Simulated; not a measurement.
**Sn_C (0) in a 80-atom cell of MgB2C2 (Pnnm)**

How does the lattice of MgB2C2 (Pnnm) respond to Sn_C at charge 0, and which states lie at the filling edge? The model is a cell of 80 host atoms with 1 C taken out and 1 Sn put in.

Program: an electronic-structure code. Level of theory: plane-wave PAW DFT, PBEsol; relaxation and single points of a defect supercell. Results are calculated unless marked as measured.

**1. Set-up**

The cell holds 80 atoms: 16 Mg, 32 B, 31 C and 1 Sn. Cell: a = 8.529 Å, b = 8.529 Å, c = 11.064 Å, α = 90.0°, β = 90.0°, γ = 65.6°. It derives from MgB2C2 (space group Pnnm). Nearest the centre at fractional (0.497, 0.282, 0.625): Sn55 at 0.00 Å, B45 at 1.57 Å, B72 at 1.59 Å, B52 at 1.59 Å, Mg64 at 2.33 Å, Mg44 at 2.33 Å, Mg42 at 2.39 Å, C78 at 2.72 Å.

Structure file:

```xyz
80
Lattice="4.6170 7.1710 0.0000 -4.6170 7.1710 0.0000 0.0000 0.0000 11.0636" Properties=species:S:1:pos:R:3 pbc="T T T"
Mg   -2.3085    3.5855    1.3829
Mg    2.3085    3.5855    1.3829
Mg    0.0000    0.0000    0.0000
Mg    0.0000    7.1710    0.0000
B    -0.5350    5.2320    1.3829
B    -0.5350   12.4030    1.3829
B     0.5350    1.9390    1.3829
B     0.5350    9.1100    1.3829
B    -1.7735    8.8175    0.0000
B     2.8435    8.8175    0.0000
B    -2.8435    5.5245    0.0000
B     1.7735    5.5245    0.0000
C    -0.9958    1.5835    1.3829
C    -0.9958    8.7545    1.3829
C     0.9958    5.5875    1.3829
C     0.9958   12.7585    1.3829
C    -1.3128    5.1690    0.0000
C     3.3043    5.1690    0.0000
C    -3.3043    9.1730    0.0000
C     1.3128    9.1730    0.0000
Mg   -2.3085    3.5855    4.1488
Mg    2.3085    3.5855    4.1488
Mg    0.0000    0.0000    2.7659
Mg    0.0000    7.1710    2.7659
B    -0.5350    5.2320    4.1488
B    -0.5350   12.4030    4.1488
B     0.5350    1.9390    4.1488
B     0.5350    9.1100    4.1488
B    -1.7735    8.8175    2.7659
B     2.8435    8.8175    2.7659
B    -2.8435    5.5245    2.7659
B     1.7735    5.5245    2.7659
C    -0.9958    1.5835    4.1488
C    -0.9958    8.7545    4.1488
C     0.9958    5.5875    4.1488
C     0.9958   12.7585    4.1488
C    -1.3128    5.1690    2.7659
C     3.3043    5.1690    2.7659
C    -3.3043    9.1730    2.7659
C     1.3128    9.1730    2.7659
Mg   -2.3085    3.5855    6.9147
Mg    2.3085    3.5855    6.9147
Mg    0.0000    0.0000    5.5318
Mg    0.0000    7.1710    5.5318
B    -0.5350    5.2320    6.9147
B    -0.5350   12.4030    6.9147
B     0.5350    1.9390    6.9147
B     0.5350    9.1100    6.9147
B    -1.7735    8.8175    5.5318
B     2.8435    8.8175    5.5318
B    -2.8435    5.5245    5.5318
B     1.7735    5.5245    5.5318
C    -0.9958    1.5835    6.9147
C    -0.9958    8.7545    6.9147
Sn    0.9958    5.5875    6.9147
C     0.9958   12.7585    6.9147
C    -1.3128    5.1690    5.5318
C     3.3043    5.1690    5.5318
C    -3.3043    9.1730    5.5318
C     1.3128    9.1730    5.5318
Mg   -2.3085    3.5855    9.6806
Mg    2.3085    3.5855    9.6806
Mg    0.0000    0.0000    8.2977
Mg    0.0000    7.1710    8.2977
B    -0.5350    5.2320    9.6806
B    -0.5350   12.4030    9.6806
B     0.5350    1.9390    9.6806
B     0.5350    9.1100    9.6806
B    -1.7735    8.8175    8.2977
B     2.8435    8.8175    8.2977
B    -2.8435    5.5245    8.2977
B     1.7735    5.5245    8.2977
C    -0.9958    1.5835    9.6806
C    -0.9958    8.7545    9.6806
C     0.9958    5.5875    9.6806
C     0.9958   12.7585    9.6806
C    -1.3128    5.1690    8.2977
C     3.3043    5.1690    8.2977
C    -3.3043    9.1730    8.2977
C     1.3128    9.1730    8.2977
```

Known beforehand: the electronic dielectric constant, (10.49, 6.47, 9.37), and the static one, (15.98, 10.31, 13.23), computed on the host (DFPT, PBEsol).

The cell's shortest repeat is 8.5 Å.

**2. Geometry, PBEsol**

The atoms start from small random displacements, which break the site symmetry. Forces are taken at one point at (¼, ¼, ¼).

Input file q0.relax/input.yaml:

```yaml
crystal:
  lattice:
    - [4.61704894, 7.17101119, 0.0]
    - [-4.61704894, 7.17101119, 0.0]
    - [0.0, 0.0, 2.76589616]
  atoms:
    - { symbol: Mg, position: [0.0, 0.5, 0.5] }
    - { symbol: Mg, position: [0.5, 0.0, 0.5] }
    - { symbol: Mg, position: [0.0, 0.0, 0.0] }
    - { symbol: Mg, position: [0.5, 0.5, 0.0] }
    - { symbol: B, position: [0.30686491, 0.42274144, 0.5] }
    - { symbol: B, position: [0.80686491, 0.92274144, 0.5] }
    - { symbol: B, position: [0.19313509, 0.07725856, 0.5] }
    - { symbol: B, position: [0.69313509, 0.57725856, 0.5] }
    - { symbol: B, position: [0.42274144, 0.80686491, 0.0] }
    - { symbol: B, position: [0.92274144, 0.30686491, 0.0] }
    - { symbol: B, position: [0.07725856, 0.69313509, 0.0] }
    - { symbol: B, position: [0.57725856, 0.19313509, 0.0] }
    - { symbol: C, position: [0.00257364, 0.21824658, 0.5] }
    - { symbol: C, position: [0.50257364, 0.71824658, 0.5] }
    - { symbol: C, position: [0.49742636, 0.28175342, 0.5] }
    - { symbol: C, position: [0.99742636, 0.78175342, 0.5] }
    - { symbol: C, position: [0.21824658, 0.50257364, 0.0] }
    - { symbol: C, position: [0.71824658, 0.00257364, 0.0] }
    - { symbol: C, position: [0.28175342, 0.99742636, 0.0] }
    - { symbol: C, position: [0.78175342, 0.49742636, 0.0] }
  supercell: [1, 1, 4]
  defects: [{ substitution: { at: 54, symbol: Sn } }]
basis:
  ecutwfc: 420
  xc_grid: 2
hamiltonian:
  xc: pbesol
kpoints:
  mp_grid: { grid: [1, 1, 1], shift: [0.25, 0.25, 0.25] }
scf:
  occupations: { method: fixed }
  max_iter: 80
output:
  forces: true
  charged_corrections:
    epsilon: [10.49, 6.47, 9.37]
    static_epsilon: [15.98, 10.31, 13.23]
relax:
  f_tol: 0.02
  max_steps: 80
  random_displacement: { seed: 2795 }
checkpoint:
  write: "../q0.relax.run"
  compress: false
  write_wavefunctions: true
  write_every: 100000
```

Started as:

```
> dft run input.yaml --threads 2 --pin off --max-ram 3768MiB --backend cpu --events-out ev --progress --plain --runs-dir out
```

Numbers of over 12 decimals in the logs are rounded to 6 here.

The log of the run:

```text
[... repeated set-up lines and file paths are left out, and long positions are rounded to six places ...]
Engine: dft, aarch64-unknown-linux-gnu
Pseudopotentials: kind: paw
Pseudopotential: Mg, paw, valence charge 10, recommended cutoff 420 eV (normal), Mg.paw
Pseudopotential: B, paw, valence charge 3, recommended cutoff 420 eV (normal), B.paw
Pseudopotential: C, paw, valence charge 4, recommended cutoff 420 eV (normal), C.paw
Pseudopotential: Sn, paw, valence charge 14, recommended cutoff 420 eV (normal), Sn.paw
Functional definition: PBEsol
  exchange = pbesol_x
  correlation = pbesol_c
Crystal: 80 atoms, lattice volume = 732.606 Å³
Basis set: ecut = 420 eV, 14317 PW (Γ), exchange–correlation on 120×120×150 points (8 copies of the dense FFT grid, shifted against one another)
Bands: 277, of which v1, the nominal top of the filled ones, is band 197 counted from 1 (196 counted from 0)
Symmetry: 1 space group operations
k-points: 1
Non-local potential: Mg, projectors of the file, l = 0: 3, l = 1: 2, l = 2: 1
Non-local potential: B, projectors of the file, l = 0: 2, l = 1: 2, l = 2: 1
Non-local potential: C, projectors of the file, l = 0: 2, l = 1: 2, l = 2: 1
Non-local potential: Sn, projectors of the file, l = 0: 2, l = 1: 2, l = 2: 2, l = 3: 2
PAW form: soft (Blöchl's): semilocal exchange-correlation on the pseudo side does not see the compensation charge
PAW frozen core: Mg, regenerated for the run's functional, and the local potential with it (the file was generated under x = pbe(κ = 0.804, μ = 0.219515), c = pbe(β = 0.066725))
PAW frozen core: B, regenerated for the run's functional, and the local potential with it (the file was generated under x = pbe(κ = 0.804, μ = 0.219515), c = pbe(β = 0.066725))
PAW frozen core: C, regenerated for the run's functional, and the local potential with it (the file was generated under x = pbe(κ = 0.804, μ = 0.219515), c = pbe(β = 0.066725))
PAW frozen core: Sn, regenerated for the run's functional, and the local potential with it (the file was generated under x = pbe(κ = 0.804, μ = 0.219515), c = pbe(β = 0.066725))
PAW one-centre angular grid: Mg, 110 points (default); XC on 64 Gauss nodes
PAW one-centre angular grid: B, 110 points (default); XC on 64 Gauss nodes
PAW one-centre angular grid: C, 110 points (default); XC on 64 Gauss nodes
PAW one-centre angular grid: Sn, 590 points (default); XC on 64 Gauss nodes
Initial density: superposition of atomic densities (neutral atoms: chi_scale 0, normalization atom), corrected by the library's trained network
Initial wavefunctions: pseudopotential atomic-orbital guess
Functional: x = pbesol(κ = 0.804, μ = 0.123457), c = pbesol(β = 0.046)
SCF iter   1: F=—  HF=-49056.677568 eV  |F-HF|=—  |Δ(HF+E_count)|=         —  Δρ=8.33e-3  dr2=5.27e-1  ethr=1.77e-3  ⟨swp⟩=6.0  Hψ=876  notcnv=0  defer=76
preconditioner: auto → Resta (q_TF=auto, 2.460 Å⁻¹)  ε∞=4.2  [insulator: Δε(μ)=0.928 eV  Ē_g=12.311 eV  n_scr=194 (ndim 8)  ℏωp=22.0 eV  f_vac=0.005  ε∞_Penn≈4.2]
SCF iter   2: F=—  HF=-49056.573518 eV  |F-HF|=—  |Δ(HF+E_count)|=   1.04e-1  Δρ=4.40e-3  dr2=1.12e-1  ethr=1.34e-4  ⟨swp⟩=3.0  Hψ=421  notcnv=0  defer=78
SCF iter   3: F=—  HF=-49056.548264 eV  |F-HF|=—  |Δ(HF+E_count)|=   2.53e-2  Δρ=1.04e-3  dr2=1.30e-2  ethr=2.85e-5  ⟨swp⟩=3.0  Hψ=342  notcnv=0  defer=78
SCF iter   4: F=—  HF=-49056.546172 eV  |F-HF|=—  |Δ(HF+E_count)|=   2.09e-3  Δρ=2.63e-4  dr2=6.64e-4  ethr=3.31e-6  ⟨swp⟩=3.0  Hψ=307  notcnv=0  defer=78
SCF iter   5: F=—  HF=-49056.546147 eV  |F-HF|=—  |Δ(HF+E_count)|=   2.51e-5  Δρ=8.82e-5  dr2=7.40e-5  ethr=1.69e-7  ⟨swp⟩=2.0  Hψ=410  notcnv=0  defer=78
SCF iter   6: F=-49056.546156 eV  HF=-49056.546156 eV  |F-HF|=8.06e-7  |Δ(HF+E_count)|=   8.23e-6  Δρ=2.90e-5  dr2=5.77e-6  ethr=2.54e-9  ⟨swp⟩=6.0  Hψ=873  notcnv=0
SCF 1 converged in 6 iterations: F = -49056.546156 eV  dr2 = 5.77e-6
  greatest PAW one-centre occupation: 1.000 electrons in one spin orbital (limit 2), on the Mg atom at site 43 (counted from 0), in its partial waves of l = 1
relax step   1: F+E_penalty+E_count = -49056.54615635 eV  Δ(F+E_penalty+E_count) = +0.000e0 eV  max|allowed force component| = 2.846e1 eV/Å  Δτ_max = 0.0000 Å  (6 SCF iters, dr2 threshold 1.00e-5 eV, accepted)
[... the SCF cycles and remarks between the steps are left out from here to the last step ...]
relax step   2: F+E_penalty+E_count = -49070.70575990 eV  Δ(F+E_penalty+E_count) = -1.416e1 eV  max|allowed force component| = 1.129e1 eV/Å  Δτ_max = 0.1936 Å  (5 SCF iters, dr2 threshold 1.00e-4 eV, accepted)
relax step   3: F+E_penalty+E_count = -49077.63105374 eV  Δ(F+E_penalty+E_count) = -6.925e0 eV  max|allowed force component| = 2.683e0 eV/Å  Δτ_max = 0.1983 Å  (6 SCF iters, dr2 threshold 1.00e-4 eV, accepted)
relax step   4: F+E_penalty+E_count = -49078.42504630 eV  Δ(F+E_penalty+E_count) = -7.940e-1 eV  max|allowed force component| = 9.046e-1 eV/Å  Δτ_max = 0.1403 Å  (5 SCF iters, dr2 threshold 1.00e-4 eV, accepted)
relax step   5: F+E_penalty+E_count = -49078.84124735 eV  Δ(F+E_penalty+E_count) = -4.162e-1 eV  max|allowed force component| = 1.271e0 eV/Å  Δτ_max = 0.2000 Å  (5 SCF iters, dr2 threshold 5.11e-5 eV, accepted)
relax step   6: F+E_penalty+E_count = -49079.20786465 eV  Δ(F+E_penalty+E_count) = -3.666e-1 eV  max|allowed force component| = 9.176e-1 eV/Å  Δτ_max = 0.1946 Å  (5 SCF iters, dr2 threshold 1.00e-4 eV, accepted)
relax step   7: F+E_penalty+E_count = -49079.54433402 eV  Δ(F+E_penalty+E_count) = -3.365e-1 eV  max|allowed force component| = 5.925e-1 eV/Å  Δτ_max = 0.1949 Å  (5 SCF iters, dr2 threshold 1.00e-4 eV, accepted)
relax step   8: F+E_penalty+E_count = -49079.79506559 eV  Δ(F+E_penalty+E_count) = -2.507e-1 eV  max|allowed force component| = 2.672e-1 eV/Å  Δτ_max = 0.1961 Å  (5 SCF iters, dr2 threshold 1.00e-4 eV, accepted)
relax step   9: F+E_penalty+E_count = -49079.88062455 eV  Δ(F+E_penalty+E_count) = -8.556e-2 eV  max|allowed force component| = 3.771e-1 eV/Å  Δτ_max = 0.2000 Å  (6 SCF iters, dr2 threshold 1.45e-5 eV, accepted)
relax step  10: F+E_penalty+E_count = -49079.91237912 eV  Δ(F+E_penalty+E_count) = -3.175e-2 eV  max|allowed force component| = 2.471e-1 eV/Å  Δτ_max = 0.1234 Å  (5 SCF iters, dr2 threshold 2.89e-5 eV, accepted)
relax step  11: F+E_penalty+E_count = -49079.86576582 eV  Δ(F+E_penalty+E_count) = +4.661e-2 eV  max|allowed force component| = 5.022e-1 eV/Å  Δτ_max = 0.2000 Å  (6 SCF iters, dr2 threshold 2.62e-5 eV, rejected (line search))
relax step  12: F+E_penalty+E_count = -49079.94728931 eV  Δ(F+E_penalty+E_count) = -3.491e-2 eV  max|allowed force component| = 1.627e-1 eV/Å  Δτ_max = 0.0742 Å  (8 SCF iters, accepted)
relax step  13: F+E_penalty+E_count = -49079.94998746 eV  Δ(F+E_penalty+E_count) = -2.698e-3 eV  max|allowed force component| = 5.030e-2 eV/Å  Δτ_max = 0.0281 Å  (4 SCF iters, dr2 threshold 1.14e-5 eV, accepted)
relax step  14: F+E_penalty+E_count = -49079.94925765 eV  Δ(F+E_penalty+E_count) = +7.298e-4 eV  max|allowed force component| = 1.026e-1 eV/Å  Δτ_max = 0.0444 Å  (7 SCF iters, rejected (line search))
SCF iter   1: F=—  HF=-49079.952826 eV  |F-HF|=—  |Δ(HF+E_count)|=         —  Δρ=9.97e-4  dr2=5.55e-3  ethr=1.24e-5  ⟨swp⟩=6.0  Hψ=482  notcnv=0  defer=78
SCF iter   2: F=—  HF=-49079.951555 eV  |F-HF|=—  |Δ(HF+E_count)|=   1.27e-3  Δρ=5.05e-4  dr2=1.20e-3  ethr=1.41e-6  ⟨swp⟩=2.0  Hψ=287  notcnv=0  defer=78
SCF iter   3: F=—  HF=-49079.951261 eV  |F-HF|=—  |Δ(HF+E_count)|=   2.93e-4  Δρ=6.94e-5  dr2=3.08e-5  ethr=3.05e-7  ⟨swp⟩=2.0  Hψ=375  notcnv=0  defer=76
SCF iter   4: F=—  HF=-49079.951325 eV  |F-HF|=—  |Δ(HF+E_count)|=   6.38e-5  Δρ=2.18e-5  dr2=3.40e-6  ethr=7.82e-9  ⟨swp⟩=2.0  Hψ=375  notcnv=0  defer=74
SCF iter   5: F=—  HF=-49079.951325 eV  |F-HF|=—  |Δ(HF+E_count)|=   1.86e-7  Δρ=5.72e-6  dr2=4.35e-7  ethr=8.63e-10  ⟨swp⟩=2.0  Hψ=375  notcnv=0  defer=74
SCF iter   6: F=-49079.951325 eV  HF=-49079.951325 eV  |F-HF|=1.59e-8  |Δ(HF+E_count)|=   6.28e-9  Δρ=1.85e-6  dr2=4.40e-8  ethr=2.54e-11  ⟨swp⟩=4.0  Hψ=839  notcnv=0
SCF 15 converged in 6 iterations: F = -49079.951325 eV  dr2 = 4.40e-8
relax step  15: F+E_penalty+E_count = -49079.95132536 eV  Δ(F+E_penalty+E_count) = -1.338e-3 eV  max|allowed force component| = 1.420e-2 eV/Å  Δτ_max = 0.0217 Å  (6 SCF iters, accepted)
NSCF: frozen V_eff on 1 k-points
the band table was solved once a step of the walk had ended and its energy, with any forces and stress, was formed, with the checks that follow a solve (1289 applications of the Hamiltonian). They found nothing against the state; [...]
SCF converged after 6 iterations
Free energy (F): -49079.951325 eV
Harris-Foulkes:  -49079.951325 eV  (|F-HF|=1.59e-8)
Internal energy: -49079.951325 eV  (E = F + TS)
E sigma→0 (E₀):  -49079.951325 eV
Fermi energy:    8.719472 eV
--- Per-component energies (eV) ---
  E_band       = -4819.046735
  E_kinetic    = 5816.386797
  E_local      = -30445.484378  (includes V_loc(G=0)·N_el)
  E_nonlocal   = 2717.383444
  E_hartree    = 10974.003714
  E_xc         = -3375.748054
  E_vxc        = -3797.237209  (∫ρ·V_xc dr)
  E_paw        = -13925.168596  (= ΣΔE_a)
  E_vpaw       = -1058.103781  (= ΣTr[D̂ρ^β])
  E_aug_tail   = 0.000117  (compensation charges beyond the density's cutoff)
  E_ewald      = -20843.675872
  E_core_change = 2.351502  (= ΣΔE_core)
  E_smearing   = -0.000000  (= −TS)
  E_closure    = -0.000000  (closes the sum)
  Σ components = -49079.951325   (vs F -49079.951325, Δ=0.00e0)
--- Forces (eV/Å), atoms counted from 1 ---
  atom   1  Mg     0.00003362    -0.00010458    -0.00094690
  atom   2  Mg    -0.00000720     0.00084114    -0.00005121
  [... 39 atoms left out ...]
  atom  42  Mg     0.00126583    -0.00095750     0.00037340
  [... 1 atom left out ...]
  atom  44  Mg     0.00376857     0.00078475     0.00595249
  atom  45  B     -0.00425827     0.00466425     0.00156130
  [... 6 atoms left out ...]
  atom  52  B     -0.00035985     0.00439636    -0.00032944
  [... 2 atoms left out ...]
  atom  55  Sn    -0.01419710     0.01020297    -0.00872027
  [... 1 atom left out ...]
  atom  57  C      0.00440107     0.00118863     0.00357794
  [... 6 atoms left out ...]
  atom  64  Mg    -0.00162714    -0.00091724    -0.00439938
  [... 7 atoms left out ...]
  atom  72  B      0.00075241    -0.00303755     0.00441873
  [... 4 atoms left out ...]
  atom  77  C      0.00289274    -0.00085712    -0.00353416
  atom  78  C      0.00234532     0.00123368     0.00044019
  [... 2 atoms left out ...]
  max |Σ_I F_I| component: 5.67e-5 eV/Å
--- Band table (eV) ---
  k-point 0: bands = ["-66.5698", "-66.5392", "-66.5332", "-66.4921", [... 269 left out ...] "17.5616", "17.6193", "17.6720", "17.7371"]
--- Relaxed structure (15 steps of the walk, 13 accepted, 0 SCFs on fresh bases) ---
  F+E_penalty+E_count = -49079.95132536 eV   max|allowed force component| = 1.420e-2 eV/Å
  atoms:
    - { symbol: Mg, position: [-0.000111, 0.496089, 0.125154] }
    - { symbol: Mg, position: [0.502171, -0.010449, 0.125727] }
    [... 39 atoms left out ...]
    - { symbol: Mg, position: [0.486612, 0.037137, 0.625194] }
    [... 1 atom left out ...]
    - { symbol: Mg, position: [0.433676, 0.566732, 0.492446] }
    - { symbol: B, position: [0.309634, 0.410903, 0.625747] }
    [... 6 atoms left out ...]
    - { symbol: B, position: [0.613496, 0.173658, 0.475972] }
    [... 2 atoms left out ...]
    - { symbol: Sn, position: [0.623782, 0.314772, 0.630897] }
    [... 1 atom left out ...]
    - { symbol: C, position: [0.223124, 0.486514, 0.499675] }
    [... 6 atoms left out ...]
    - { symbol: Mg, position: [0.414265, 0.579748, 0.755362] }
    [... 7 atoms left out ...]
    - { symbol: B, position: [0.612739, 0.167629, 0.778967] }
    [... 4 atoms left out ...]
    - { symbol: C, position: [0.219134, 0.483083, 0.751445] }
    - { symbol: C, position: [0.725623, -0.024991, 0.753397] }
    [... 2 atoms left out ...]
```

The job ended after 3.8 min (2 threads of Arm Neoverse V1, shared host; peak memory 1.4 GiB; 7.5 min of CPU time).

The steps of the relaxation:

| step | energy less that of the first step (eV) | largest force component (eV/Å) |
| --- | --- | --- |
| 1 | 0.0000 | 28.4628 |
| 2 | -14.1596 | 11.2850 |
| 3 | -21.0849 | 2.6830 |
| 4 | -21.8789 | 0.9046 |
| 5 | -22.2951 | 1.2712 |
| 6 | -22.6617 | 0.9176 |
| 7 | -22.9982 | 0.5925 |
| 8 | -23.2489 | 0.2672 |
| 9 | -23.3345 | 0.3771 |
| 10 | -23.3662 | 0.2471 |
| 11 | -23.3196 | 0.5022 |
| 12 | -23.4011 | 0.1627 |
| 13 | -23.4038 | 0.0503 |
| 14 | -23.4031 | 0.1026 |
| 15 | -23.4052 | 0.0142 |

Relaxation steps 11, 14 were tried and not accepted.

The atoms that moved most (Å, from the sites as typed, ahead of the random displacement, the mean shift of all atoms taken out):

```csv
atom,dx,dy,dz,length
Sn55,0.421,1.139,0.063,1.216
Mg64,-0.774,-0.047,0.057,0.777
Mg44,-0.624,-0.001,-0.085,0.630
B72,0.272,0.068,0.319,0.424
B52,0.248,0.116,-0.268,0.383
Mg42,-0.243,0.166,0.000,0.294
C54,-0.104,0.210,-0.011,0.235
C78,0.152,-0.149,0.036,0.215
```

The largest force component ends at 0.0142 eV/Å, within the tolerance of 0.02 eV/Å. The energy fell by 23.41 eV, counted from the randomly displaced start.

Neighbours of Sn55 at the end:

| atom | distance (Å) |
| --- | --- |
| B72 | 2.089 |
| B52 | 2.117 |
| B45 | 2.457 |
| Mg44 | 2.590 |
| B48 | 2.615 |
| Mg64 | 2.618 |
| B70 | 2.816 |
| C80 | 2.858 |
| B50 | 2.894 |

[end of part 1 of 2]

[Logs are printed without paths, hosts, clocks, repeated set-up lines and the standing remarks that a program may print on its own settings, such as how far it seeks lower states.]

[Hosts, paths, dates, database ids (printed as entryN), source tags and the programs' standing remarks are cut or masked in the printed files.]

[A defect's name tells the site on which it was built; relaxed atoms can leave that site.]

[For some hosts the program warned that the k-mesh of the response run may be too coarse for force constants and the static dielectric constant; such warnings are not shown here.]
